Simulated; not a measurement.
# V_Ga-H3 (0) in a 64-atom cell of GaP (F-43m), part 2 of 2

How does the lattice of GaP (F-43m) respond to V_Ga-H3 at charge 0, and which states lie at the filling edge? The model is a cell of 64 host atoms with 1 Ga taken out and 3 H put in.

Plane-wave PAW DFT, PBE; relaxation and single points of a defect supercell.

So far. Step 2 (Relaxation, PBE): Neighbours of the added atoms: H64: P8 1.42, H66 2.02, H65 2.02 Å; H65: P31 1.42, H66 2.02, H64 2.02 Å; H66: P46 1.42, H64 2.02, H65 2.02 Å.

## 3. Single point on the relaxed structure

Level of this step: plane-wave PAW DFT, PBE; single point of a neutral defect supercell on the structure relaxed with PBE.

The relaxed structure is kept and the sampling changed to a 2×2×2 shifted mesh. This run also reports how far each state near the gap is spread.

The sampling is now a 2×2×2 shifted mesh.

Input file q0.point/input.yaml:

```yaml
crystal:
  checkpoint: "../q0.relax_smeared.run"
  host: checkpoint
basis:
  ecutwfc: 420
  xc_grid: 2
hamiltonian:
  xc: pbe
kpoints:
  mp_grid: { grid: [2, 2, 2], shift: [0.5, 0.5, 0.5] }
scf:
  occupations: { method: fermi_dirac, width: 0.01 }
  max_iter: 80
output:
  forces: true
  eigenvalues: true
  charged_corrections:
    epsilon: 10.63
    static_epsilon: 12.86
    defect_position: [0.5, 0.5, 0.5]
  eigenstates: { localisation: true }
  populations: true
  band_densities: [{ bands: [v1, v1] }, { bands: [c1, c1] }]
  write_density: true
  write_potential: true
  volumetric_format: npy
  elf: true
checkpoint:
  read: "../q0.relax_smeared.run"
  write: "../q0.point.run"
  compress: false
  write_wavefunctions: false
  write_every: 100000
```

Run with:

```console
> dft run input.yaml --threads 4 --pin off --max-ram 7536MiB --backend cpu --events-out ev --progress --plain --runs-dir out
```

Numbers of over 12 decimals in the logs are rounded to 6 here.

The program printed:

```text
[...]
crystal.checkpoint: the structure is that of <dir>, a `relax` run, at its step 6: its result, under pbe at a charge of 0 e; 66 atoms read, 0 with a starting moment; crystal.structure_sha256 for this input is
[...]
Crystal: 66 atoms, lattice volume = 1335.349 Å³
Basis set: ecut = 420 eV, 26001 PW (Γ), exchange–correlation on 150×150×150 points (8 copies of the dense FFT grid, shifted against one another)
Bands: 349, of which v1, the nominal top of the filled ones, is band 283 counted from 1 (282 counted from 0)
Symmetry: 1 space group operations
[...]
k-points: 4 of 8 (time reversal used)
[...]
iter 1 solved again at ethr=2.21e-5 eV; its pass at ethr=3.10e-3 eV (dr2=1.25e-1 eV) is discarded
[...]
SCF iter   8: F=-141528.952064 eV  HF=-141528.952064 eV  |F-HF|=1.27e-8  |Δ(HF+E_count)|=   2.75e-7  Δρ=1.50e-6  dr2=2.67e-8  ethr=1.77e-11  ⟨swp⟩=12.2  Hψ=10243  notcnv=0
SCF 1 converged in 8 iterations: F = -141528.952064 eV  dr2 = 2.67e-8
[...]
SCF converged after 8 iterations
Free energy (F): -141528.952064 eV
[...]
Internal energy: -141528.952064 eV  (E = F + TS)
E sigma→0 (E₀):  -141528.952064 eV
Fermi energy:    7.350834 eV
[...]
--- Forces (eV/Å), atoms counted from 1 ---
  atom   1  Ga     0.00241934    -0.00262610    -0.00216037
  atom   2  Ga     0.00777079     0.00241341     0.00059963
  [... 5 atoms left out ...]
  atom   8  P     -0.02420439    -0.00913512     0.02404097
  [... 22 atoms left out ...]
  atom  31  P     -0.02411375     0.02414984    -0.00685480
  [... 14 atoms left out ...]
  atom  46  P      0.00851742     0.02450906     0.02449021
  [... 3 atoms left out ...]
  atom  50  Ga    -0.00432629    -0.01270496    -0.01330742
  atom  51  Ga     0.01236826    -0.01287117     0.00433196
  [... 1 atom left out ...]
  atom  53  P     -0.06655601     0.06505231     0.06647119
  [... 5 atoms left out ...]
  atom  59  Ga     0.01338880     0.00486209    -0.01463668
  [... 4 atoms left out ...]
  atom  64  H      0.10120018     0.07973657    -0.10060209
  atom  65  H      0.10038730    -0.09996025     0.07863904
  atom  66  H     -0.07843675    -0.10080715    -0.10129569
  max |Σ_I F_I| component: 1.71e-5 eV/Å
--- Band table (eV) ---
[...]
[... further k-points left out ...]
--- Löwdin populations: 66 sites ---
  site symbol       q [e]
     0     Ga     12.9435
     1     Ga     12.9450
  [... 5 atoms left out ...]
     7      P      4.8989
  [... 22 atoms left out ...]
    30      P      4.8989
  [... 14 atoms left out ...]
    45      P      4.8989
  [... 3 atoms left out ...]
    49     Ga     12.9483
    50     Ga     12.9483
  [... 1 atom left out ...]
    52      P      5.1829
  [... 5 atoms left out ...]
    58     Ga     12.9483
  [... 4 atoms left out ...]
    63      H      0.9753
    64      H      0.9753
    65      H      0.9753
  spilling = 0.002953 (of n_electrons = 566.000000)
--- Band densities, each state counted as filled ---
  window                                       electrons  max residual (eV)  cut levels
  bands: [v1, v1]                               2.000000             3.4e-9           1
  bands: [c1, c1]                               2.000000             1.5e-4           0
```

The job ended after 3.1 min (4 threads of Arm Neoverse V1, shared host; peak memory 4.7 GiB).

Under PBE at a 2×2×2 shifted mesh the largest force component on this structure is 0.10 eV/Å, so it isn't at rest in these settings.

From eigenstates.tsv, first k-point; energies on the run's zero. The participation number counts the atoms that a state is spread over, of 66; bands count from 0.

| spin | band | energy (eV) | occupation | participation | largest share on | share |
| --- | --- | --- | --- | --- | --- | --- |
| both | 277 | 5.737 | 2.00 | 37.2 | P13 | 0.07 |
| both | 278 | 5.827 | 2.00 | 42.7 | P22 | 0.05 |
| both | 279 | 5.890 | 2.00 | 45.5 | P56 | 0.04 |
| both | 280 | 6.076 | 2.00 | 22.4 | P53 | 0.17 |
| both | 281 | 6.302 | 2.00 | 48.7 | P61 | 0.03 |
| both | 282 | 6.426 | 2.00 | 21.0 | P53 | 0.18 |
| both | 283 | 8.276 | 0.00 | 61.8 | Ga19 | 0.02 |
| both | 284 | 8.469 | 0.00 | 61.3 | P8 | 0.03 |
| both | 285 | 8.514 | 0.00 | 62.5 | Ga2 | 0.02 |
| both | 286 | 8.539 | 0.00 | 60.9 | Ga4 | 0.03 |
| both | 287 | 8.832 | 0.00 | 58.8 | Ga1 | 0.03 |

Under PBE at the first k-point of a 2×2×2 shifted mesh, the highest filled state is spread over 21 of 66 atoms, and the lowest empty one, 1.85 eV above it, is spread over 62 of 66 atoms.

Valence electrons by atom (Löwdin), nearest atoms first, with the excess over far atoms of the same element, which can also hold differences between inequivalent host sites (the log counts sites from 0):

```csv
atom,distance from the centre (Å),electrons,excess
H64,1.21,0.975,-
H65,1.21,0.975,-
H66,1.21,0.975,-
P53,2.21,5.183,0.175
P8,2.62,4.899,-0.109
P31,2.62,4.899,-0.109
P46,2.62,4.899,-0.109
Ga50,3.82,12.948,0.004
```

Smooth density of the highest filled band in the ac plane at fractional y = 0.500, through the centre, with atoms of Ga within 0.45 Å of it.

Ten steps, logarithmic in the rise over the least value, from '_' (0.00 × 1e-2 Å⁻³) to '@' (2.12 × 1e-2 Å⁻³), each cell a mean:
```
**======--..__________..::::::++==----::..__________..::----==
--==++++--::..____..::::----::::::------::..______..::::--::::
--======--::::::..::----==----::::--------::......::--------::
..::--------==--------------::....::::----::::::::::------::..
____..::--====----::----::::..______..::::::----::::::::::..__
______..::----****----::..______________....--**++::::....____
______..::----++==--==--::____________......::====----::..____
____..::------::--====--::__________..::::::..::--====--::..__
__..::------::::------::....______....::::::....--======--::..
..::--====--::................____..........__..::::--------::
::::------::..__________....____::::::::::..____....::::--::::
**--::::....________________..--++******++--::________..::::++
++--::::....________________--++##%%%%%%##++--..______..::::==
::--------::..______........--**%%@@@@@@%%**--____..::::--::::
::--------::..____..::::::..--**%%@@@@@@##++::::::--------::::
....::::--::::......::::::..::++**%%%%##++==++==========--::..
____....::::::::....::::..__..--==++++====****++==------::..__
________..::--++++::......____........::==**##%%**----::..____
______..::::::++++------::..________..--====++**++++++++--::__
____..::::--::::::--====--::..____..::--====----++******==::__
....::------::..::--====----::__..::--====--::--++****++==::..
------------::....::--------::::::::------::..::--==++==--====
--::::::::::..____....::::::::::::::::::::..____..::::--======
##==::::::..____________..::--**++::::....__________..::--==**
```
Columns run along a (11.0 Å), rows up along c (11.0 Å). Atoms in or near the plane, at fractional coordinates: Ga at (0.00, 0.00), Ga at (0.25, 0.24), Ga at (0.00, 0.50), Ga at (0.25, 0.75), Ga at (0.50, 0.00), Ga at (0.75, 0.25), Ga at (0.76, 0.75).

Smooth density of the lowest empty band in the ac plane at fractional y = 0.500, through the centre, with atoms of Ga within 0.45 Å of it.

Values in units of 1e-3 Å⁻³, 13 rows by 16 columns, each cell a mean:
```
 1.4  1.6  0.8  0.9  1.1  1.1  2.1  3.9  2.5  3.0  1.3  1.4  1.3  1.0  1.2  1.9
 1.2  0.5  0.4  1.3  1.4  0.8  0.9  1.7  1.9  1.0  0.8  1.7  2.1  0.9  0.4  1.0
 0.9  0.8  1.6  2.3  1.8  2.3  1.2  1.2  1.2  1.1  2.0  3.8  1.4  2.6  0.9  0.9
 1.1  1.0  1.9  1.8  0.1  3.4  1.2  0.9  0.9  1.1  2.9  3.7 -1.4  2.8  1.1  1.1
 1.4  0.9  0.8  1.9  2.6  1.2  0.3  0.4  0.4  0.4  0.8  2.3  2.3  1.0  0.9  1.4
 4.3  2.2  1.1  1.2  1.0  0.5  0.2  0.6  0.7  0.5  0.3  0.8  1.0  1.1  1.8  4.2
-3.7  3.9  1.4  1.2  1.0  0.5  0.4  0.9  0.9  0.6  0.5  0.7  1.0  1.1  2.7  1.8
 3.8  1.7  0.9  1.2  1.2  0.6  0.3  0.7  0.6  0.3  0.3  0.7  0.8  0.8  1.1  3.2
 1.5  1.1  1.1  3.0  3.9  1.8  0.5  0.5  0.6  0.4  0.5  1.6  2.1  1.0  1.0  1.4
 1.3  1.4  2.9  1.3 -2.0  3.6  1.2  0.9  0.8  0.8  1.5  0.3 -1.3  2.7  1.1  1.2
 1.1  1.0  1.7  3.2  3.1  1.7  1.0  1.1  1.0  0.8  0.9  2.6  3.2  1.6  0.6  0.9
 1.4  0.7  0.4  1.1  1.2  0.9  1.2  2.4  2.5  1.1  0.9  1.2  1.1  0.5  0.2  1.0
-0.6  2.0  0.9  0.9  1.1  1.2  2.7  2.8 -1.5  3.6  1.5  1.3  1.1  0.9  1.2  1.0
```
Columns run along a (11.0 Å), rows up along c (11.0 Å). Atoms in or near the plane, at fractional coordinates: Ga at (0.00, 0.00), Ga at (0.25, 0.24), Ga at (0.00, 0.50), Ga at (0.25, 0.75), Ga at (0.50, 0.00), Ga at (0.75, 0.25), Ga at (0.76, 0.75).

ELF in the ac plane at fractional y = 0.500, through the centre, with atoms of Ga within 0.45 Å of it. It is the smooth field of the valence electrons, not physical close to the nuclei.

Values, 13 rows by 16 columns, each cell a mean:
```
0.16 0.33 0.26 0.07 0.05 0.19 0.36 0.20 0.15 0.32 0.26 0.07 0.05 0.19 0.36 0.20
0.24 0.45 0.50 0.30 0.25 0.46 0.51 0.31 0.25 0.46 0.49 0.30 0.25 0.46 0.50 0.30
0.05 0.20 0.36 0.18 0.16 0.33 0.28 0.08 0.05 0.20 0.36 0.20 0.14 0.32 0.29 0.08
0.03 0.15 0.30 0.15 0.13 0.28 0.18 0.03 0.02 0.10 0.29 0.17 0.12 0.27 0.22 0.05
0.20 0.41 0.51 0.32 0.26 0.37 0.29 0.12 0.08 0.29 0.35 0.29 0.27 0.46 0.46 0.24
0.21 0.40 0.35 0.13 0.07 0.14 0.42 0.31 0.21 0.62 0.22 0.07 0.08 0.26 0.42 0.26
0.09 0.25 0.18 0.03 0.01 0.03 0.13 0.13 0.09 0.19 0.14 0.04 0.02 0.11 0.27 0.12
0.26 0.44 0.41 0.18 0.11 0.19 0.55 0.44 0.21 0.68 0.60 0.23 0.14 0.35 0.49 0.31
0.14 0.34 0.47 0.31 0.26 0.37 0.25 0.10 0.15 0.51 0.55 0.30 0.26 0.46 0.44 0.20
0.02 0.12 0.27 0.12 0.10 0.26 0.16 0.02 0.02 0.13 0.28 0.11 0.10 0.26 0.17 0.03
0.08 0.27 0.42 0.23 0.20 0.38 0.33 0.12 0.08 0.27 0.43 0.26 0.22 0.40 0.33 0.12
0.27 0.47 0.48 0.27 0.21 0.40 0.50 0.32 0.27 0.48 0.49 0.26 0.19 0.41 0.51 0.32
0.13 0.28 0.21 0.05 0.03 0.14 0.30 0.15 0.12 0.28 0.22 0.05 0.03 0.15 0.30 0.15
```
Columns run along a (11.0 Å), rows up along c (11.0 Å). Atoms in or near the plane, at fractional coordinates: Ga at (0.00, 0.00), Ga at (0.25, 0.24), Ga at (0.00, 0.50), Ga at (0.25, 0.75), Ga at (0.50, 0.00), Ga at (0.75, 0.25), Ga at (0.76, 0.75).

From the caveats of place-levels on the PBE run of this state at a 2×2×2 shifted mesh, each cut to its opening words:

- charge 0: its displacements don't fall off away from the defect: farther atoms stand 0.016 Å off the host's places

## 4. What came out

| Property | Result |
| --- | --- |
| charge | 0 |
| total moment | none, the run has no spin polarisation |
| energy gained in the first finished relaxation of this state as set up | 1.52 eV, from the start as set up |
| largest displacement from the places given at the start | 0.28 Å |
| atoms nearest to the centre | H 1.21, H 1.21, H 1.21, P 2.21, P 2.62, P 2.62, P 2.62 Å |
| highest filled state at the first k-point | spread over 21 of 66 atoms |
| lowest empty state at the first k-point | 1.85 eV above it, spread over 62 of 66 atoms |

At charge 0 the cell relaxes by 1.52 eV from its start (a figure that depends in part on that start) in its first finished relaxation; after the last one (PBE) atoms stand up to 0.28 Å from the places given at the start; at the first k-point the highest filled state is spread over 21 of 66 atoms and the lowest empty one lies 1.85 eV above it. place-levels (PBE) holds charge 0 at 0 μB. The energy fell by 1.522 eV from the randomly displaced start; against the sites as typed, H64 ends farthest off, by 0.28 Å, once the mean shift is taken out. Limits: PBE makes the gap too small and tends to spread out bound carriers; force components of up to 0.10 eV/Å remain in a run at the final settings.

[Logs are printed without paths, hosts, clocks, repeated set-up lines and the standing remarks that a program may print on its own settings, such as how far it seeks lower states.]

[Hosts, paths, dates, database ids (printed as entryN), source tags and the programs' standing remarks are cut or masked in the printed files.]

[A defect's name tells the site on which it was built; relaxed atoms can leave that site.]

[For some hosts the program warned that the k-mesh of the response run may be too coarse for force constants and the static dielectric constant; such warnings are not shown here.]
